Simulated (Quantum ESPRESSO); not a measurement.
## CaO (Lime): pressure against volume, fitted and tested on a withheld row

System: CaO (Lime), 1 Ca and 1 O in the cell, space group Fm-3m. From the study “CaO (Lime): the optical phonon under strain”.

Method: DFT LDA, scalar-relativistic, plane waves, JTH PAW pseudopotentials (Quantum ESPRESSO 7.5). Settings shared by all rows: cutoff 60 Ry, 8×8×8 k-mesh, fixed occupations, SCF threshold 1.00e-12 Ry.

Each row is one run; the cell is scaled evenly and the fractional positions agree within 0.0002.

The table, with one value held back (times on 4 MPI ranks of Arm Neoverse V1, shared host):

| volume (Å³/atom) | pressure (GPa) | time |
| --- | --- | --- |
| 12.257 | 8.77 | 7.7 s |
| 12.648 | 3.84 | 6.2 s |
| 13.039 | -0.35 | 5.2 s |
| 13.43 | ? | 7.7 s |
| 13.821 | -6.94 | 8.5 s |

Q: Choose a law, fit it, and give the withheld pressure (volume = 13.43 Å³/atom).

**Law.** The bulk modulus is B = −dP/d ln V, and it changes with volume, so the pressure is fitted as a parabola in u = ln(V/13.039). In symbols, P = c0 + c1 u + c2 u², with pressure in GPa.

**Fit.** Least squares on 4 rows gives c0 = -0.36164, c1 = -129.714 and c2 = 288.527.

| volume (Å³/atom) | u | computed | fit | computed − fit |
| --- | --- | --- | --- | --- |
| 12.257 | -0.061848 | 8.77 | 8.765 | 0.005 |
| 12.648 | -0.030446 | 3.84 | 3.855 | -0.015 |
| 13.039 | 0 | -0.35 | -0.362 | 0.012 |
| 13.821 | 0.058244 | -6.94 | -6.938 | -0.002 |

At V = 13.039, where u = 0, the slope gives B = −dP/d ln V = 130 GPa. The fit crosses zero pressure at u = -0.00277, V = 13 Å³/atom.

**Prediction.** At volume = 13.43 Å³/atom, u = 0.029546, so the law predicts -3.942 GPa. The computed value is -3.91 GPa, 0.032 above the prediction (0.8 % of it). The row lies between fitted rows, so this is an interpolation.

[Hosts, paths, dates, database ids (printed as entryN), source tags and the programs' standing remarks are cut or masked in the printed files.]
